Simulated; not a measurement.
# TiC (Fm-3m): a volume series of phonon spectra, part 3 of 4

Wanted: mode Grüneisen parameters of TiC and a free-energy fit over volumes.

Experimental results on record:
- heat capacity C_P per formula unit 33.9 J/mol/K near room temperature (given in “High-Throughput Prediction of Finite-Temperature Properties using the Quasi-Harmonic Approximation”, 2016, arXiv:1603.06924)

DFT LDA, scalar-relativistic, plane waves, PAW; PAW set soft_1.

So far, highest frequency (cm⁻¹): step 6 (phonons, V/V0 1) 745.

The database entry behind the starting cell differs from later determinations by our own check (0.1 to 0.3 % short, probably kX units), so it need not match the best structure at ambient conditions.

## Step 7: Single point at a scaled cell, V/V0 1.015

Symmetry fixes every atom, so a single point at the scaled cell gives the energy and pressure of this member.

The cell differs from the one that the last finished run ended in (a 3.013 → 3.028 Å, b 3.013 → 3.028 Å, c 3.013 → 3.028 Å).

The input, input.yaml:

```yaml
crystal:
  lattice:
    - [0.0, 2.1410126319, 2.1410126319]
    - [2.1410126319, 0.0, 2.1410126319]
    - [2.1410126319, 2.1410126319, 0.0]
  atoms:
    - { symbol: Ti, position: [0.0, 0.0, 0.0] }
    - { symbol: C, position: [0.5, 0.5, 0.5] }
kpoints:
  mp_grid: { grid: [16, 16, 16] }
hamiltonian:
  xc: lda
  pseudopotentials: { kind: paw, paw: { folder: soft_1 }, xc_functional: pbe }
scf:
  occupations: { method: methfessel_paxton, width: 0.2 }
  lower_state_search: "off"
output:
  forces: true
  stress: true
  eigenvalues: true
  write_density: true
  write_potential: true
  elf: true
  volumetric_format: npy
```

Run with:

```bash
> dft run input.yaml --threads 8 --pin off --max-ram 16384MiB --backend cpu --events-out ev --progress --plain --runs-dir out
```

Numbers of over 12 decimals in the logs are rounded to 6 here.

Output:

```text
[...]
Crystal: 2 atoms, lattice volume = 19.629 Å³
Basis set: ecut = 420 eV, 387 PW (Γ)
Bands: 12, of which v1, the nominal top of the filled ones, is band 8 counted from 1 (7 counted from 0)
Symmetry: 48 space group operations
[...]
k-points: 145 of 4096
[...]
SCF iter   1: F=—  HF=-2696.218015 eV  |F-HF|=—  |Δ(HF+E_count)|=         —  Δρ=1.43e-1  dr2=5.12e0  ethr=3.10e-3  ⟨swp⟩=4.3  Hψ=8337  notcnv=0
[...]
SCF iter   7: F=-2695.182600 eV  HF=-2695.182600 eV  |F-HF|=1.84e-10  |Δ(HF+E_count)|=   3.35e-8  S|Δr|=    0.00e0  Δρ=1.41e-6  dr2=2.41e-10  ethr=6.25e-10  ⟨swp⟩=7.8  Hψ=10141  notcnv=0
SCF 1 converged in 7 iterations: F = -2695.182600 eV  dr2 = 2.41e-10
[...]
SCF converged after 7 iterations
[...]
Free energy (F): -2695.182600 eV
[...]
Internal energy: -2695.182270 eV  (E = F + TS)
E sigma→0 (E₀):  -2695.182518 eV
Entropy (-TS):   -0.000331 eV (-0.165 meV/atom)
Fermi energy:    14.894769 eV
[...]
--- Stress (GPa, compression-positive) ---
       -4.086076      -0.000000      -0.000000
       -0.000000      -4.086076      -0.000000
       -0.000000       0.000000      -4.086076
  P = ⅓ Tr σ = -4.0861 GPa (-40.861 kbar)
--- Band table (eV; the first three rows and the last of 145) ---
  k-point 0: bands = [... 4 lower, 2.5295, 15.5549, 15.5549, 15.5549, 16.6434, 16.6434, 16.6434, 16.7043]
  k-point 1: bands = [... 4 lower, 2.6227, 15.1146, 15.3695, 15.3695, 15.9496, 15.9496, 16.8858, 17.7198]
  k-point 2: bands = [... 4 lower, 2.8962, 14.2343, 14.6001, 14.6001, 16.0090, 16.0090, 17.2322, 18.8244]
  k-point 144: bands = [... 4 lower, 5.4917, 11.7203, 11.7203, 12.1312, 17.7861, 17.7861, 18.5646, 20.3772]
```

Elapsed: 1.1 s, on 8 threads of Arm Neoverse V2, shared host; peak memory 0.33 GiB; 3.6 s of CPU time.

This step gave:

```
pressure        : -4.086 GPa
volume per atom : 9.814 Å³/atom
```

Electrostatic potential energy in the ac plane of the conventional cell at fractional y = 0.000, with atoms of Ti and C within 0.2 Å of it. With pseudopotentials it is smooth inside the atoms' cores, unlike the true potential.

Ten even steps from '0' (-40 eV) to '9' (15 eV), each cell a mean:
```
22489500279632
33699854699853
67899998999986
89999987899999
78998644579997
14897322258962
01786322247840
02796322248950
46998533369985
89999866789999
78999998999998
45799977899864
22589621489732
22478400178632
```
Columns run along a (4.3 Å; values clipped at the 3rd and 97th percentile), rows up along c (4.3 Å), edges of the conventional cell, whose origin can differ from the input's. Atoms in or near the plane, at fractional coordinates: Ti at (0.00, 0.00), Ti at (0.50, 0.50), C at (0.50, 0.00), C at (0.00, 0.50).

ELF in the ac plane of the conventional cell at fractional y = 0.000, with atoms of Ti and C within 0.2 Å of it. It is the smooth field of the valence electrons, not physical close to the nuclei.

Ten even steps from '0' (0.10) to '9' (0.76), each cell a mean:
```
89627942794389
86217998994148
42014777762013
54321123211244
99830266411699
58942699842797
05954887963782
27943898962794
89941488621799
77620134201477
32112445432112
64116999983026
98427975894269
79637820595488
```
Columns run along a (4.3 Å), rows up along c (4.3 Å), edges of the conventional cell, whose origin can differ from the input's. Atoms in or near the plane, at fractional coordinates: Ti at (0.00, 0.00), Ti at (0.50, 0.50), C at (0.50, 0.00), C at (0.00, 0.50).

Valence density in the ac plane of the conventional cell at fractional y = 0.000, with atoms of Ti and C within 0.2 Å of it. It is the smooth field of the valence electrons, not physical close to the nuclei.

Ten even steps from '0' (0 e/Å³) to '9' (11 e/Å³), each cell a mean:
```
85100011100027
32000000000012
00000000000000
00000000000000
00000011100000
10000256310001
11000389610001
11000278510001
00000123200000
00000000000000
00000000000000
11000000000001
63100011000025
96100011100038
```
Columns run along a (4.3 Å), rows up along c (4.3 Å), edges of the conventional cell, whose origin can differ from the input's. Atoms in or near the plane, at fractional coordinates: Ti at (0.00, 0.00), Ti at (0.50, 0.50), C at (0.50, 0.00), C at (0.00, 0.50).

## Step 8: Lattice dynamics at this volume, V/V0 1.015

Phonons at this volume give one point of F(V, T); meshes stay fixed along the series.

input.yaml, the sections that differ from step 7:

```yaml
output:
  eigenvalues: true
phonons:
  method: dfpt
  qmesh: [4, 4, 4]
  temperatures: { t_max: 1000, t_step: 50 }
  qpath:
    path:
      - [[0.0, 0.0, 0.0], [0.5, 0.0, 0.5], [0.625, 0.25, 0.625]]
      - [[0.375, 0.375, 0.75], [0.0, 0.0, 0.0], [0.5, 0.5, 0.5], [0.5, 0.25, 0.75], [0.5, 0.0, 0.5]]
    npoints: 10
# crystal, kpoints, hamiltonian, scf: as in step 7
```

Output:

```text
[...]
Crystal: 2 atoms, lattice volume = 19.629 Å³
Basis set: ecut = 420 eV, 387 PW (Γ), exchange–correlation on 48×48×48 points (8 copies of the dense FFT grid, shifted against one another)
Bands: 12, of which v1, the nominal top of the filled ones, is band 8 counted from 1 (7 counted from 0)
Symmetry: 48 space group operations
k-points: 145 of 4096
[...]
k-point 144: bands = [... 4 lower, 5.4917, 11.7203, 11.7203, 12.1312, 17.7861, 17.7861, 18.5646, 20.3772]
[...]
ASR residual: 9.629e-6 → 0.000e0 eV/Å²; symmetrization residual: 1.237e-7 eV/Å²
  ASR residual per site (eV/Å²): 9.63e-6 5.16e-6
  Γ frequencies (cm⁻¹): 0.00 0.00 0.00 539.61 539.61 539.61
--- Phonons (arbitrary-q DFPT): 8 irreducible q on the 4×4×4 mesh ---
[...]
interpolated dispersion: 62 rows × 6 modes
[...]
[key lines of the parts left out:]
SCF converged after 9 iterations
Free energy (F): -2695.182601 eV
Fermi energy:    14.894758 eV
```

It took 1.8 min on 8 threads; peak memory 2.7 GiB.

No mode is imaginary beyond numerical noise at the solved wavevectors. The highest zone-centre mode (no LO–TO term) moved by -2.8 % for a volume change of +1.5 %.

## Step 9: Single point at a scaled cell, V/V0 0.985

Symmetry fixes every atom, so a single point at the scaled cell gives the energy and pressure of this member.

The cell differs from the one that the last finished run ended in (a 3.028 → 2.998 Å, b 3.028 → 2.998 Å, c 3.028 → 2.998 Å).

input.yaml, the sections that differ from step 8:

```yaml
crystal:
  lattice:
    - [0.0, 2.1197076103, 2.1197076103]
    - [2.1197076103, 0.0, 2.1197076103]
    - [2.1197076103, 2.1197076103, 0.0]
  atoms:
    - { symbol: Ti, position: [0.0, 0.0, 0.0] }
    - { symbol: C, position: [0.5, 0.5, 0.5] }
output:
  forces: true
  stress: true
  eigenvalues: true
# kpoints, hamiltonian, scf: as in step 8
# phonons: removed
```

Output:

```text
[...]
Crystal: 2 atoms, lattice volume = 19.048 Å³
Basis set: ecut = 420 eV, 339 PW (Γ)
Bands: 12, of which v1, the nominal top of the filled ones, is band 8 counted from 1 (7 counted from 0)
Symmetry: 48 space group operations
[...]
k-points: 145 of 4096
[...]
--- Band table (eV; the first three rows and the last of 145) ---
  k-point 0: bands = [... 4 lower, 2.9295, 16.0954, 16.0954, 16.0954, 17.2162, 17.2162, 17.2162, 17.3016]
  k-point 1: bands = [... 4 lower, 3.0263, 15.6416, 15.9058, 15.9058, 16.5086, 16.5086, 17.4707, 18.3398]
  k-point 2: bands = [... 4 lower, 3.3100, 14.7412, 15.1140, 15.1140, 16.5700, 16.5700, 17.8372, 19.4825]
  k-point 144: bands = [... 4 lower, 5.9416, 12.1996, 12.1996, 12.5915, 18.4232, 18.4232, 19.2516, 21.1305]
[key lines of the parts left out:]
SCF converged after 7 iterations
Free energy (F): -2695.182443 eV
Fermi energy:    15.428313 eV
P = ⅓ Tr σ = 4.3878 GPa (43.878 kbar)
```

Wall time 0.5 s (8 threads); peak memory 0.32 GiB.

The run ends at a pressure of 4.39 GPa.

## Step 10: Lattice dynamics at this volume, V/V0 0.985

The same q-mesh and k-mesh are kept at every volume, so that much of their error can cancel in the differences.

input.yaml: that of step 9 with these lines changed.

```diff
@@ -17,4 +17,11 @@
 output:
-  forces: true
-  stress: true
   eigenvalues: true
+phonons:
+  method: dfpt
+  qmesh: [4, 4, 4]
+  temperatures: { t_max: 1000, t_step: 50 }
+  qpath:
+    path:
+      - [[0.0, 0.0, 0.0], [0.5, 0.0, 0.5], [0.625, 0.25, 0.625]]
+      - [[0.375, 0.375, 0.75], [0.0, 0.0, 0.0], [0.5, 0.5, 0.5], [0.5, 0.25, 0.75], [0.5, 0.0, 0.5]]
+    npoints: 10
```

Output:

```text
[...]
Crystal: 2 atoms, lattice volume = 19.048 Å³
Basis set: ecut = 420 eV, 339 PW (Γ), exchange–correlation on 48×48×48 points (8 copies of the dense FFT grid, shifted against one another)
Bands: 12, of which v1, the nominal top of the filled ones, is band 8 counted from 1 (7 counted from 0)
Symmetry: 48 space group operations
k-points: 145 of 4096
[...]
k-point 144: bands = [... 4 lower, 5.9416, 12.1996, 12.1996, 12.5915, 18.4232, 18.4232, 19.2516, 21.1305]
[...]
ASR residual: 3.019e-5 → 0.000e0 eV/Å²; symmetrization residual: 2.983e-7 eV/Å²
  ASR residual per site (eV/Å²): 1.94e-5 3.02e-5
  Γ frequencies (cm⁻¹): 0.00 0.00 0.00 570.42 570.42 570.42
--- Phonons (arbitrary-q DFPT): 8 irreducible q on the 4×4×4 mesh ---
[...]
interpolated dispersion: 62 rows × 6 modes
[...]
[key lines of the parts left out:]
SCF converged after 8 iterations
Free energy (F): -2695.182443 eV
Fermi energy:    15.428303 eV
```

The job ended after 1.7 min (8 threads; peak memory 2.7 GiB).

No mode is imaginary beyond numerical noise at the solved wavevectors. The highest zone-centre mode (no LO–TO term) moved by +2.8 % for a volume change of -1.5 %.

## Step 11: Single point at a scaled cell, V/V0 1.03

Symmetry fixes every atom, so a single point at the scaled cell gives the energy and pressure of this member.

input.yaml, the sections that differ from step 10:

```yaml
crystal:
  lattice:
    - [0.0, 2.1515079596, 2.1515079596]
    - [2.1515079596, 0.0, 2.1515079596]
    - [2.1515079596, 2.1515079596, 0.0]
  atoms:
    - { symbol: Ti, position: [0.0, 0.0, 0.0] }
    - { symbol: C, position: [0.5, 0.5, 0.5] }
output:
  forces: true
  stress: true
  eigenvalues: true
# kpoints, hamiltonian, scf: as in step 10
# phonons: removed
```

Output:

```text
[...]
Crystal: 2 atoms, lattice volume = 19.919 Å³
Basis set: ecut = 420 eV, 387 PW (Γ)
Bands: 12, of which v1, the nominal top of the filled ones, is band 8 counted from 1 (7 counted from 0)
Symmetry: 48 space group operations
[...]
k-points: 145 of 4096
[...]
--- Band table (eV; the first three rows and the last of 145) ---
  k-point 0: bands = [... 4 lower, 2.3396, 15.2948, 15.2948, 15.2948, 16.3693, 16.3693, 16.3693, 16.4172]
  k-point 1: bands = [... 4 lower, 2.4311, 14.8611, 15.1116, 15.1116, 15.6808, 15.6808, 16.6048, 17.4220]
  k-point 2: bands = [... 4 lower, 2.6997, 13.9906, 14.3529, 14.3529, 15.7391, 15.7391, 16.9413, 18.5082]
  k-point 144: bands = [... 4 lower, 5.2761, 11.4913, 11.4913, 11.9101, 17.4800, 17.4800, 18.2349, 20.0005]
[key lines of the parts left out:]
SCF converged after 7 iterations
Free energy (F): -2695.171738 eV
Fermi energy:    14.638802 eV
P = ⅓ Tr σ = -7.8692 GPa (-78.692 kbar)
```

Wall time 0.5 s (8 threads); peak memory 0.32 GiB; 2.5 s of CPU time.

The run ends at a pressure of -7.87 GPa.

## Step 12: Phonons, V/V0 1.03

The same q-mesh and k-mesh are kept at every volume, so that much of their error can cancel in the differences.

input.yaml: that of step 11 with these lines changed.

```diff
@@ -17,4 +17,11 @@
 output:
-  forces: true
-  stress: true
   eigenvalues: true
+phonons:
+  method: dfpt
+  qmesh: [4, 4, 4]
+  temperatures: { t_max: 1000, t_step: 50 }
+  qpath:
+    path:
+      - [[0.0, 0.0, 0.0], [0.5, 0.0, 0.5], [0.625, 0.25, 0.625]]
+      - [[0.375, 0.375, 0.75], [0.0, 0.0, 0.0], [0.5, 0.5, 0.5], [0.5, 0.25, 0.75], [0.5, 0.0, 0.5]]
+    npoints: 10
```

Output:

```text
[...]
Crystal: 2 atoms, lattice volume = 19.919 Å³
Basis set: ecut = 420 eV, 387 PW (Γ), exchange–correlation on 48×48×48 points (8 copies of the dense FFT grid, shifted against one another)
Bands: 12, of which v1, the nominal top of the filled ones, is band 8 counted from 1 (7 counted from 0)
Symmetry: 48 space group operations
k-points: 145 of 4096
[...]
k-point 144: bands = [... 4 lower, 5.2760, 11.4913, 11.4913, 11.9101, 17.4799, 17.4799, 18.2349, 20.0005]
[...]
ASR residual: 7.677e-6 → 0.000e0 eV/Å²; symmetrization residual: 2.147e-7 eV/Å²
  ASR residual per site (eV/Å²): 7.68e-6 4.13e-6
  Γ frequencies (cm⁻¹): 0.00 0.00 0.00 524.56 524.56 524.56
--- Phonons (arbitrary-q DFPT): 8 irreducible q on the 4×4×4 mesh ---
[...]
interpolated dispersion: 62 rows × 6 modes
[...]
[key lines of the parts left out:]
SCF converged after 9 iterations
Free energy (F): -2695.171738 eV
Fermi energy:    14.638788 eV
```

Run time: 1.8 min. Hardware: 8 threads; peak memory 2.7 GiB.

No mode is imaginary beyond numerical noise at the solved wavevectors. The highest zone-centre mode (no LO–TO term) moved by -5.5 % for a volume change of +3.0 %.

## Step 13: Single point at a scaled cell, V/V0 0.97

Symmetry fixes every atom, so a single point at the scaled cell gives the energy and pressure of this member.

The cell differs from the one that the last finished run ended in (a 3.043 → 2.982 Å, b 3.043 → 2.982 Å, c 3.043 → 2.982 Å).

input.yaml, the sections that differ from step 12:

```yaml
crystal:
  lattice:
    - [0.0, 2.1088925874, 2.1088925874]
    - [2.1088925874, 0.0, 2.1088925874]
    - [2.1088925874, 2.1088925874, 0.0]
  atoms:
    - { symbol: Ti, position: [0.0, 0.0, 0.0] }
    - { symbol: C, position: [0.5, 0.5, 0.5] }
output:
  forces: true
  stress: true
  eigenvalues: true
# kpoints, hamiltonian, scf: as in step 12
# phonons: removed
```

Output:

```text
[...]
Crystal: 2 atoms, lattice volume = 18.758 Å³
Basis set: ecut = 420 eV, 339 PW (Γ)
Bands: 12, of which v1, the nominal top of the filled ones, is band 8 counted from 1 (7 counted from 0)
Symmetry: 48 space group operations
[...]
k-points: 145 of 4096
[...]
--- Band table (eV; the first three rows and the last of 145) ---
  k-point 0: bands = [... 4 lower, 3.1402, 16.3762, 16.3762, 16.3762, 17.5134, 17.5134, 17.5134, 17.6124]
  k-point 1: bands = [... 4 lower, 3.2389, 15.9158, 16.1847, 16.1847, 16.7994, 16.7994, 17.7755, 18.6629]
  k-point 2: bands = [... 4 lower, 3.5281, 15.0051, 15.3814, 15.3814, 16.8616, 16.8616, 18.1520, 19.8254]
  k-point 144: bands = [... 4 lower, 6.1765, 12.4508, 12.4508, 12.8314, 18.7551, 18.7551, 19.6097, 21.5237]
[key lines of the parts left out:]
SCF converged after 7 iterations
Free energy (F): -2695.170271 eV
Fermi energy:    15.706525 eV
P = ⅓ Tr σ = 9.1274 GPa (91.274 kbar)
```

The job ended after 0.49 s (8 threads; peak memory 0.32 GiB).

The run ends at a pressure of 9.13 GPa.

## Step 14: Phonons, V/V0 0.97

The same q-mesh and k-mesh are kept at every volume, so that much of their error can cancel in the differences.

input.yaml: that of step 13 with these lines changed.

```diff
@@ -17,4 +17,11 @@
 output:
-  forces: true
-  stress: true
   eigenvalues: true
+phonons:
+  method: dfpt
+  qmesh: [4, 4, 4]
+  temperatures: { t_max: 1000, t_step: 50 }
+  qpath:
+    path:
+      - [[0.0, 0.0, 0.0], [0.5, 0.0, 0.5], [0.625, 0.25, 0.625]]
+      - [[0.375, 0.375, 0.75], [0.0, 0.0, 0.0], [0.5, 0.5, 0.5], [0.5, 0.25, 0.75], [0.5, 0.0, 0.5]]
+    npoints: 10
```

Output:

```text
[...]
Crystal: 2 atoms, lattice volume = 18.758 Å³
Basis set: ecut = 420 eV, 339 PW (Γ), exchange–correlation on 40×40×40 points (8 copies of the dense FFT grid, shifted against one another)
Bands: 12, of which v1, the nominal top of the filled ones, is band 8 counted from 1 (7 counted from 0)
Symmetry: 48 space group operations
k-points: 145 of 4096
[...]
k-point 144: bands = [... 4 lower, 6.1765, 12.4508, 12.4508, 12.8314, 18.7551, 18.7551, 19.6097, 21.5236]
[...]
ASR residual: 2.986e-5 → 0.000e0 eV/Å²; symmetrization residual: 2.783e-7 eV/Å²
  ASR residual per site (eV/Å²): 1.70e-6 2.99e-5
  Γ frequencies (cm⁻¹): 0.00 0.00 0.00 586.20 586.20 586.20
--- Phonons (arbitrary-q DFPT): 8 irreducible q on the 4×4×4 mesh ---
[...]
interpolated dispersion: 62 rows × 6 modes
[...]
[key lines of the parts left out:]
SCF converged after 8 iterations
Free energy (F): -2695.170271 eV
Fermi energy:    15.706520 eV
```

It took 92 s on 8 threads; peak memory 2.6 GiB; 11 min of CPU time.

No LO-TO term. Phonon branches along the path, in cm⁻¹:

```csv
point,branch 1,branch 2,branch 3,branch 4,branch 5,branch 6
Γ,0,0,0,586,586,586
halfway,219,219,337,570,570,696
X,317,317,396,578,578,640
halfway,321,342,391,584,619,640
U,325,375,395,604,640,692
jump to K,325,375,395,604,640,692
halfway,237,244,370,596,622,716
Γ,0,0,0,586,586,586
halfway,210,210,329,598,598,708
L,296,296,489,622,622,770
halfway,319,334,448,623,638,738
W,360,360,384,628,628,694
halfway,332,353,386,599,640,640
X,317,317,396,578,578,640
```

The phonon branches as a text plot (rows in cm⁻¹):

```
    754 |                                     ********
    722 |                  ******           **        ***
    690 |    *****       **      *         *             ***
    658 |   *     ***   *         **      *                 **
    626 |  *         ************   *    *    *******************
    594 |***         ******    ***************               ****
    562 |   *********
    530 |
    497 |                                        ***
    465 |                                      **   **
    433 |                  ****               *       ***
    401 |        ******** *    *                         *    ***
    369 |       *       ****    *            *           *****
    337 |      *      *******               *        ****   ****
    305 |    **   ******    ***  *              *******        **
    273 |        *             *           *  **
    241 |   *   *               * **         *
    209 |      *                 *        * *
    177 |  * **                   ***      *
    144 |   *                     **     **
    112 |  *                        *
     80 | *                          *  **
     48 | *                          *  *
     16 |*                            **
         Γ           X  U|K            Γ         L        W     X
```

No mode is imaginary beyond numerical noise at the solved wavevectors. The highest zone-centre mode (no LO–TO term) moved by +5.6 % for a volume change of -3.0 %.

(Part 3 of 4 ends here.)

[Logs are printed without paths, hosts, clocks, repeated set-up lines and the standing remarks that a program may print on its own settings, such as how far it seeks lower states.]

[Hosts, paths, dates, database ids (printed as entryN), source tags and the programs' standing remarks are cut or masked in the printed files.]

[A step with changed settings may run another functional than the one named; its input shows which.]

[Of the runs on displaced cells, only some may be shown.]
